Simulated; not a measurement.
## Bands, cutoff and cost in G0W0 for MgIn2O4 (Fd-3m)

How do accuracy and time trade against each other in G0W0 on MgIn2O4 (Fd-3m)?

Calculated with an electronic-structure code; G0W0 on LDA, plane waves, PAW.

### 1. The structure

It takes space group Fd-3m (No. 227, cubic). The conventional cell has a = 9.060 Å, b = 9.060 Å, c = 9.060 Å, α = 90.00°, β = 90.00°, γ = 90.00°. Mg has 4 O at 2.05 Å nearest. Nearest to In lie 6 O at 2.21 Å. Nearest to O lie 1 Mg at 2.05 Å and 3 In at 2.21 Å. Farther neighbours and most contacts between anions are not listed.

The cell and positions are those that the Materials Project relaxed with its own functionals (PBE, PBE+U or r2SCAN), kept fixed. The default PAW set here is soft_2. Its files were made with PBE.

### 2. 167 empty bands, screening to 54 eV

G0W0 replaces the xc potential by the self-energy, built once from these orbitals. Only a window of levels is corrected, while the sums run over the empty bands that the input names.

The input, input.yaml:

```yaml
crystal:
  lattice:
    - [0.0, 4.529841, 4.529841]
    - [4.529841, 0.0, 4.529841]
    - [4.529841, 4.529841, 0.0]
  atoms:
    - { symbol: Mg, position: [0.75, 0.75, 0.75] }
    - { symbol: Mg, position: [0.5, 0.5, 0.5] }
    - { symbol: In, position: [0.625, 0.125, 0.125] }
    - { symbol: In, position: [0.125, 0.125, 0.125] }
    - { symbol: In, position: [0.125, 0.625, 0.125] }
    - { symbol: In, position: [0.125, 0.125, 0.625] }
    - { symbol: O, position: [0.369122, 0.369122, 0.369122] }
    - { symbol: O, position: [0.357366, 0.880878, 0.880878] }
    - { symbol: O, position: [0.880878, 0.880878, 0.357366] }
    - { symbol: O, position: [0.880878, 0.357366, 0.880878] }
    - { symbol: O, position: [0.369122, 0.369122, 0.892634] }
    - { symbol: O, position: [0.369122, 0.892634, 0.369122] }
    - { symbol: O, position: [0.880878, 0.880878, 0.880878] }
    - { symbol: O, position: [0.892634, 0.369122, 0.369122] }
kpoints:
  mp_grid: { grid: [4, 4, 4] }
hamiltonian:
  xc: lda
scf:
  occupations: { method: fixed }
gw:
  n_empty_bands: 167
  ecut_chi: 54
  qp_bands: [v4, c4]
  qp_kpoints: band_edges
  screening: { model: contour_deformation }
```

Started as:

```
$ dft run input.yaml --threads 3 --pin off --max-ram 92160MiB --backend cuda --events-out ev --progress --plain --runs-dir out --devices 1 --max-vram 13GiB
```

Numbers of over 12 decimals in the logs are rounded to 6 here.

The log of the run:

```text
GPUs: using 1 of 1 available (devices: 1).
Engine: dft, x86_64-unknown-linux-gnu
Pseudopotentials: kind: paw
Pseudopotential: Mg, paw, valence charge 10, recommended cutoff 420 eV (normal), Mg.paw
Pseudopotential: In, paw, valence charge 13, recommended cutoff 420 eV (normal), In.paw
Pseudopotential: O, paw, valence charge 6, recommended cutoff 420 eV (normal), O.paw
Functional definition: SPW92
  exchange = slater_x
  correlation = pw_c
device memory: the entry about to start is reckoned to put 4.3 GiB on a device that reports 54.6 GiB free (of which the cap on the GPU budget leaves the run 13.0 GiB)
GPU FFT provider: cuFFT
GPU libraries: cuBLAS 13.8.2, cuFFT 12.4.0, cuSOLVER 12.3.4
Crystal: 14 atoms, lattice volume = 185.900 Å³
Basis set: ecut = 420 eV, 3695 PW (Γ)
Bands: 74, of which v1, the nominal top of the filled ones, is band 60 counted from 1 (59 counted from 0)
Symmetry: 48 space group operations
Space group: Fd-3m (ITA 227), of the structure as read, at distance tolerance 5.7e-5 Å
k-points: 8 of 64
Non-local potential: Mg, projectors of the file, l = 0: 3, l = 1: 2, l = 2: 1
Non-local potential: In, projectors of the file, l = 0: 2, l = 1: 2, l = 2: 2, l = 3: 2
Non-local potential: O, projectors of the file, l = 0: 2, l = 1: 2, l = 2: 1
PAW form: soft (Blöchl's): semilocal exchange-correlation on the pseudo side does not see the compensation charge
PAW frozen core: Mg, regenerated for the run's functional, and the local potential with it (the file was generated under x = pbe(κ = 0.804, μ = 0.219515), c = pbe(β = 0.066725))
PAW frozen core: In, regenerated for the run's functional, and the local potential with it (the file was generated under x = pbe(κ = 0.804, μ = 0.219515), c = pbe(β = 0.066725))
PAW frozen core: O, regenerated for the run's functional, and the local potential with it (the file was generated under x = pbe(κ = 0.804, μ = 0.219515), c = pbe(β = 0.066725))
PAW one-centre angular grid: Mg, 110 points (default); XC on 64 Gauss nodes
PAW one-centre angular grid: In, 590 points (default); XC on 64 Gauss nodes
PAW one-centre angular grid: O, 110 points (default); XC on 64 Gauss nodes
Initial density: superposition of atomic densities (neutral atoms: chi_scale 0, normalization atom), corrected by the library's trained network
Initial wavefunctions: pseudopotential atomic-orbital guess
GPU buffer pool allocated for 91125 grid points (all kernels)
GPU transforms: local potential and band sums: pruned to the plane-wave sphere, on 45×45×45
Functional: x = slater, c = lda
SCF iter   1: F=—  HF=-30080.823208 eV  |F-HF|=—  |Δ(HF+E_count)|=         —  Δρ=1.92e-2  dr2=6.03e-1  ethr=1.77e-3  ⟨swp⟩=5.0  Hψ=1977  notcnv=0  defer=93
preconditioner: auto → Resta (q_TF=auto, 2.536 Å⁻¹)  ε∞=4.2  [insulator: Δε(μ)=1.501 eV  Ē_g=15.499 eV  n_scr=58 (ndim 8)  ℏωp=27.8 eV  f_vac=0.054  ε∞_Penn≈4.2]
SCF iter   2: F=—  HF=-30080.656697 eV  |F-HF|=—  |Δ(HF+E_count)|=   1.67e-1  Δρ=5.33e-3  dr2=2.07e-2  ethr=5.02e-4  ⟨swp⟩=2.0  Hψ=863  notcnv=0  defer=94
SCF iter   3: F=—  HF=-30080.648961 eV  |F-HF|=—  |Δ(HF+E_count)|=   7.74e-3  Δρ=2.05e-3  dr2=5.00e-3  ethr=1.72e-5  ⟨swp⟩=2.0  Hψ=926  notcnv=0  defer=94
SCF iter   4: F=—  HF=-30080.647526 eV  |F-HF|=—  |Δ(HF+E_count)|=   1.43e-3  Δρ=8.97e-4  dr2=9.84e-4  ethr=4.17e-6  ⟨swp⟩=1.9  Hψ=546  notcnv=0  defer=85
SCF iter   5: F=—  HF=-30080.647188 eV  |F-HF|=—  |Δ(HF+E_count)|=   3.38e-4  Δρ=1.66e-4  dr2=3.74e-5  ethr=8.20e-7  ⟨swp⟩=2.9  Hψ=1062  notcnv=0  defer=57
SCF iter   6: F=—  HF=-30080.647179 eV  |F-HF|=—  |Δ(HF+E_count)|=   9.21e-6  Δρ=2.18e-5  dr2=9.45e-7  ethr=3.12e-8  ⟨swp⟩=2.0  Hψ=989  notcnv=0  defer=57
SCF iter   7: F=-30080.647178 eV  HF=-30080.647178 eV  |F-HF|=4.22e-10  |Δ(HF+E_count)|=   2.08e-7  Δρ=1.93e-6  dr2=7.47e-9  ethr=8.33e-11  ⟨swp⟩=10.5  Hψ=2553  notcnv=0
SCF 1 converged in 7 iterations: F = -30080.647178 eV  dr2 = 7.47e-9
  greatest PAW one-centre occupation: 1.000 electrons in one spin orbital (limit 2), on the Mg atom at site 1 (counted from 0), in its partial waves of l = 1
device memory: the entry about to start is reckoned to put 5.4 GiB (of the 5.4 GiB reckoned in all, the device holds 0.1 GiB already) on a device that reports 55.1 GiB free (of which the cap on the GPU budget leaves the run 13.0 GiB)
NSCF: frozen V_eff on 8 k-points
the band table was solved once the SCF had ended and its energy, with any forces and stress, was formed, with the checks that follow a solve (2217 applications of the Hamiltonian). They found nothing against the state; the energy, forces and stress were not computed again (output.eigenvalues in the input reference)
device memory: the entry about to start is reckoned to put 4.2 GiB on a device that reports 55.8 GiB free (of which the cap on the GPU budget leaves the run 13.0 GiB)
NSCF: frozen V_eff on 8 k-points
G₀W₀ screening: q 1/8
[... further progress lines ...]
device memory: the entry about to start is reckoned to put 1.3 GiB on a device that reports 54.6 GiB free (of which the cap on the GPU budget leaves the run 13.0 GiB)
NSCF: frozen V_eff on 1 k-points
SCF converged after 7 iterations
Free energy (F): -30080.647178 eV
Harris-Foulkes:  -30080.647178 eV  (|F-HF|=4.22e-10)
Internal energy: -30080.647178 eV  (E = F + TS)
E sigma→0 (E₀):  -30080.647178 eV
Fermi energy:    6.729504 eV
--- Per-component energies (eV) ---
  E_band       = -781.096675
  E_kinetic    = 2522.843497
  E_local      = -10170.178269  (includes V_loc(G=0)·N_el)
  E_nonlocal   = 2086.671639
  E_hartree    = 3797.142026
  E_xc         = -1484.232655
  E_vxc        = -1217.069898  (∫ρ·V_xc dr)
  E_paw        = -17802.592394  (= ΣΔE_a)
  E_vpaw       = -1597.670549  (= ΣTr[D̂ρ^β])
  E_aug_tail   = 0.019655  (compensation charges beyond the density's cutoff)
  E_ewald      = -9032.535153
  E_core_change = 2.214476  (= ΣΔE_core)
  E_smearing   = -0.000000  (= −TS)
  E_closure    = -0.000000  (closes the sum)
  Σ components = -30080.647178   (vs F -30080.647178, Δ=0.00e0)
--- Band table (eV; the first three rows and the last of 8) ---
  k-point 0: bands = [... 56 lower, 6.6649, 6.7295, 6.7295, 6.7295, 8.4236, 11.9119, 11.9119, 11.9119, ... 10 higher]
  k-point 1: bands = [... 56 lower, 6.3196, 6.6013, 6.6798, 6.6798, 9.4333, 12.0938, 12.3333, 12.3333, ... 10 higher]
  k-point 2: bands = [... 56 lower, 6.1793, 6.4487, 6.6660, 6.6660, 10.7136, 11.3727, 12.8318, 12.8318, ... 10 higher]
  k-point 7: bands = [... 56 lower, 6.0682, 6.0682, 6.4885, 6.4885, 11.6376, 11.6376, 12.6102, 12.6102, ... 10 higher]
--- G₀W₀: contour deformation, 6 samples at zero and on the imaginary axis and 3 off it, 64 q-points, 167 empty bands' worth ---
  eigenvalues of the whole cell's RPA ε∞ on this k-mesh (on a slab, of 1 + 4πα/V) = 4.1519, 4.1519, 4.1519; static W/v taken at q = 0 is 0.240853
  bands read: the sum over 227 bands ends inside a degenerate multiplet in 3 slots, whose members it reads at an even weight; the widest, k=2: bands 227 to 228 (counted from 1) at 1/2 each
  gw.qp_kpoints: band_edges: 8 of 8 stored k-points solved, in 1 pass; an edge of the gap read off the rows below is read off those points alone
  `?` marks the rows in doubt; gw_qp.tsv's column doubts and the gw_qp event give each row's grounds
    ik  band        ε_KS         Σx   Σc(E_QP)       V_xc       Z   E_QP_lin       E_QP  E_QP is
     0    57      6.6649   -26.7487     4.7527   -21.7799  0.7485     6.4480     6.4488  root
     0    58      6.7295   -26.7240     4.7426   -21.7694  0.7487     6.5167     6.5175  root
     0    59      6.7295   -26.7240     4.7426   -21.7694  0.7487     6.5167     6.5175  root
     0    60      6.7295   -26.7240     4.7426   -21.7694  0.7487     6.5167     6.5175  root
     0    61      8.4236   -11.3343    -2.8773   -15.2494  0.8243     9.4722     9.4613  root
     0    62     11.9119    -9.7642    -3.8474   -15.2252  0.8186    13.5805    13.5255  root
     0    63     11.9119    -9.7642    -3.8474   -15.2252  0.8186    13.5805    13.5255  root
     0    64     11.9119    -9.7642    -3.8474   -15.2252  0.8186    13.5805    13.5255  root
     1    57      6.3196   -26.0714     4.7238   -21.0839  0.7470     6.0545     6.0558  root
     1    58      6.6013   -26.5334     4.7583   -21.5371  0.7478     6.3623     6.3633  root
     1    59      6.6798   -26.6428     4.7356   -21.6949  0.7485     6.4666     6.4674  root
     1    60      6.6798   -26.6428     4.7356   -21.6949  0.7485     6.4666     6.4674  root
     1    61      9.4333   -13.0142    -2.6372   -16.8642  0.8095    10.6636    10.6461  root
     1    62     12.0938   -12.1645    -3.7124   -17.6164  0.8009    13.8880    13.8334  root
     1    63     12.3333   -11.0634    -3.8461   -16.6686  0.8078    14.1432    14.0924  root
     1    64     12.3333   -11.0634    -3.8461   -16.6686  0.8078    14.1432    14.0924  root
     2    57      6.1793   -25.9483     4.8070   -20.9096  0.7442     5.9467     5.9477  root
     2    58      6.4487   -26.3217     4.7775   -21.2743  0.7466     6.1774     6.1787  root
     2    59      6.6660   -26.5709     4.7253   -21.6370  0.7484     6.4566     6.4573  root
     2    60      6.6660   -26.5709     4.7253   -21.6370  0.7484     6.4566     6.4573  root
     2    61     10.7136   -13.7274    -3.0592   -18.2863  0.7974    12.2554    12.2133  root
     2    62     11.3727   -12.0898    -3.3069   -16.8398  0.8013    12.8550    12.8158  root
     2    63     12.8318   -13.2591    -3.9287   -19.1633  0.7905    14.8824    14.8074  root
     2    64     12.8318   -13.2591    -3.9287   -19.1633  0.7905    14.8824    14.8074  root
[...]
4    62     11.8654   -13.5673    -3.5012   -18.7514  0.7904    13.6304    13.5484  root ?
     4    63     12.5136   -12.4144    -3.7111   -17.8048  0.7929    14.2728    14.1929  root ?
[...]
6    61     11.4697   -13.9741    -3.2728   -18.8858  0.7910    13.1718    13.1086  root
     6    62     11.4697   -13.9741    -3.2728   -18.8858  0.7910    13.1718    13.1086  root
     6    63     12.9805   -13.9050    -3.8882   -19.7806  0.7823    15.0488    14.9679  root
     6    64     12.9805   -13.9050    -3.8882   -19.7806  0.7823    15.0488    14.9679  root
     7    57      6.0682   -25.9504     4.8280   -20.8559  0.7435     5.8004     5.8018  root
     7    58      6.0682   -25.9504     4.8280   -20.8559  0.7435     5.8004     5.8018  root
     7    59      6.4885   -26.2754     4.7392   -21.2909  0.7473     6.2422     6.2432  root
     7    60      6.4885   -26.2754     4.7392   -21.2909  0.7473     6.2422     6.2432  root
     7    61     11.6376   -14.2666    -3.3631   -19.3482  0.7878    13.4180    13.3562  root ?
     7    62     11.6376   -14.2666    -3.3631   -19.3482  0.7878    13.4180    13.3562  root ?
     7    63     12.6102   -12.7452    -3.6758   -18.1004  0.7894    14.3711    14.2895  root ?
     7    64     12.6102   -12.7452    -3.6758   -18.1004  0.7894    14.3711    14.2895  root ?
```

Run time: 17 s. Hardware: 1 × NVIDIA H100 80GB HBM3 (shared by 6 runs) with 3 threads of AMD EPYC 7R13 (Zen 3), shared host; peak memory 1.3 GiB; 18 s of CPU time.

The column dr2 measures how far the density is from self-consistency, as an energy; F and HF (Harris–Foulkes) agree once it is small.

This step gave:

```yaml
bands_summed: 227
rpa_eps_infinity_on_this_mesh_eigenvalues: 4.152, 4.152, 4.152
plane_waves_in_the_screening_matrix: 169
q_points_in_the_mesh: 64
g0w0_gap_on_the_mesh: 2.944 eV
k_of_the_valence_top: 0, 0, 0
k_of_the_conduction_bottom: 0, 0, 0
starting_gap_on_the_mesh: 1.694 eV
z_at_the_valence_top: 0.7487
z_at_the_conduction_bottom: 0.8243
least_direct_g0w0_gap_on_the_computed_points: 2.944 eV
```

The gap on the mesh goes from 1.69 eV to 2.94 eV, a correction of +1.25 eV. Between the two edge states, bare exchange in place of the xc potential would open the gap by 8.87 eV, and correlation takes back 7.62 eV.

### 3. 473 empty bands, screening to 108 eV

Another rung: the empty bands reach about as high as the screening cutoff, so the two stay in balance.

input.yaml, as its differences from that of step 2:

```diff
@@ -27,4 +27,4 @@
 gw:
-  n_empty_bands: 167
-  ecut_chi: 54
+  n_empty_bands: 473
+  ecut_chi: 108
   qp_bands: [v4, c4]
```

The log of the run:

```text
GPUs: using 1 of 1 available (devices: 1).
[...]
GPU FFT provider: cuFFT
GPU libraries: cuBLAS 13.8.2, cuFFT 12.4.0, cuSOLVER 12.3.4
Crystal: 14 atoms, lattice volume = 185.900 Å³
Basis set: ecut = 420 eV, 3695 PW (Γ)
Bands: 74, of which v1, the nominal top of the filled ones, is band 60 counted from 1 (59 counted from 0)
Symmetry: 48 space group operations
[...]
k-points: 8 of 64
[...]
GPU buffer pool allocated for 91125 grid points (all kernels)
[...]
SCF iter   1: F=—  HF=-30080.823208 eV  |F-HF|=—  |Δ(HF+E_count)|=         —  Δρ=1.92e-2  dr2=6.03e-1  ethr=1.77e-3  ⟨swp⟩=5.0  Hψ=1977  notcnv=0  defer=93
[...]
SCF iter   7: F=-30080.647178 eV  HF=-30080.647178 eV  |F-HF|=4.22e-10  |Δ(HF+E_count)|=   2.08e-7  Δρ=1.93e-6  dr2=7.47e-9  ethr=8.33e-11  ⟨swp⟩=10.5  Hψ=2553  notcnv=0
SCF 1 converged in 7 iterations: F = -30080.647178 eV  dr2 = 7.47e-9
[...]
NSCF: frozen V_eff on 8 k-points
[...]
G₀W₀ screening: q 1/8
[... further progress lines ...]
[...]
SCF converged after 7 iterations
Free energy (F): -30080.647178 eV
[...]
Internal energy: -30080.647178 eV  (E = F + TS)
E sigma→0 (E₀):  -30080.647178 eV
Fermi energy:    6.729504 eV
[...]
--- Band table (eV; the first three rows and the last of 8) ---
  k-point 0: bands = [... 56 lower, 6.6649, 6.7295, 6.7295, 6.7295, 8.4236, 11.9119, 11.9119, 11.9119, ... 10 higher]
  k-point 1: bands = [... 56 lower, 6.3196, 6.6013, 6.6798, 6.6798, 9.4333, 12.0938, 12.3333, 12.3333, ... 10 higher]
  k-point 2: bands = [... 56 lower, 6.1793, 6.4487, 6.6660, 6.6660, 10.7136, 11.3727, 12.8318, 12.8318, ... 10 higher]
  k-point 7: bands = [... 56 lower, 6.0682, 6.0682, 6.4885, 6.4885, 11.6376, 11.6376, 12.6102, 12.6102, ... 10 higher]
[...]
0    57      6.6649   -26.7487     4.4852   -21.7799  0.7419     6.1772     6.1813  root
     0    58      6.7295   -26.7240     4.4725   -21.7694  0.7420     6.2433     6.2473  root
     0    59      6.7295   -26.7240     4.4725   -21.7694  0.7420     6.2433     6.2473  root
     0    60      6.7295   -26.7240     4.4725   -21.7694  0.7420     6.2433     6.2473  root
     0    61      8.4236   -11.3343    -3.0336   -15.2494  0.8182     9.3117     9.3050  root
     0    62     11.9119    -9.7642    -4.1876   -15.2252  0.8154    13.2085    13.1853  root
     0    63     11.9119    -9.7642    -4.1876   -15.2252  0.8154    13.2085    13.1853  root
     0    64     11.9119    -9.7642    -4.1876   -15.2252  0.8154    13.2085    13.1853  root
[...]
7    61     11.6376   -14.2666    -3.6926   -19.3482  0.7813    13.0610    13.0266  root
     7    62     11.6376   -14.2666    -3.6926   -19.3482  0.7813    13.0610    13.0266  root
     7    63     12.6102   -12.7452    -3.9760   -18.1004  0.7835    14.0241    13.9894  root
     7    64     12.6102   -12.7452    -3.9760   -18.1004  0.7835    14.0241    13.9894  root
```

Run time: 33 s. Hardware: 1 × NVIDIA H100 80GB HBM3 (shared by 6 runs) with 3 threads; peak memory 1.9 GiB.

This step gave:

```
bands summed                                 : 533
RPA ε∞ on this mesh (eigenvalues)            : 4.108, 4.108, 4.108
plane waves in the screening matrix          : 459
q-points in the mesh                         : 64
G0W0 gap on the mesh                         : 3.058 eV
k of the valence top                         : 0, 0, 0
k of the conduction bottom                   : 0, 0, 0
starting gap on the mesh                     : 1.694 eV
Z at the valence top                         : 0.7420
Z at the conduction bottom                   : 0.8182
least direct G0W0 gap on the computed points : 3.058 eV
```

Against the run with 4×4×4 mesh, 167 empty bands, screening to 54 eV, the gap moves by +0.11 eV.

### 4. 1019 empty bands, screening to 180 eV

input.yaml, as its differences from that of step 3:

```diff
@@ -27,4 +27,4 @@
 gw:
-  n_empty_bands: 473
-  ecut_chi: 108
+  n_empty_bands: 1019
+  ecut_chi: 180.0
   qp_bands: [v4, c4]
```

The log of the run:

```text
GPUs: using 1 of 1 available (devices: 1).
[...]
GPU FFT provider: cuFFT
GPU libraries: cuBLAS 13.8.2, cuFFT 12.4.0, cuSOLVER 12.3.4
Crystal: 14 atoms, lattice volume = 185.900 Å³
Basis set: ecut = 420 eV, 3695 PW (Γ)
Bands: 74, of which v1, the nominal top of the filled ones, is band 60 counted from 1 (59 counted from 0)
Symmetry: 48 space group operations
[...]
k-points: 8 of 64
[...]
0    64     11.9119    -9.7642    -4.3721   -15.2252  0.8144    13.0168    13.0008  root
[...]
7    61     11.6376   -14.2666    -3.9259   -19.3482  0.7784    12.8155    12.7934  root
     7    62     11.6376   -14.2666    -3.9259   -19.3482  0.7784    12.8155    12.7934  root
     7    63     12.6102   -12.7452    -4.1883   -18.1004  0.7815    13.8008    13.7770  root
     7    64     12.6102   -12.7452    -4.1883   -18.1004  0.7815    13.8008    13.7770  root
[key lines of the parts left out:]
SCF converged after 7 iterations
Free energy (F): -30080.647178 eV
Fermi energy:    6.729504 eV
```

Wall time 66 s (1 × NVIDIA H100 80GB HBM3 (shared by 6 runs) with 3 threads); peak memory 3.7 GiB.

Numbers from this step:

```yaml
bands_summed: 1079
rpa_eps_infinity_on_this_mesh_eigenvalues: 4.073, 4.073, 4.073
plane_waves_in_the_screening_matrix: 965
g0w0_gap_on_the_mesh: 3.193 eV
k_of_the_valence_top: 0, 0, 0
k_of_the_conduction_bottom: 0, 0, 0
starting_gap_on_the_mesh: 1.694 eV
least_direct_g0w0_gap_on_the_computed_points: 3.193 eV
```

Against the run with 4×4×4 mesh, 473 empty bands, screening to 108 eV, the gap moves by +0.14 eV.

(Part 1 of 2 ends here.)

[Paths, hosts, dates, memory and timing lines, banners, echoed tables and standing remarks are left out of the program output.]

[Logs are printed without paths, hosts, clocks, repeated set-up lines and the standing remarks that a program may print on its own settings, such as how far it seeks lower states.]

[Runs of the session that timed out or met a known fault of the program may be left out.]

[Cells called generated may have been cut or substituted from an entry of the Crystallography Open Database or the Materials Project.]

[Hosts, paths, dates, database ids (printed as entryN), source tags and the programs' standing remarks are cut or masked in the printed files.]
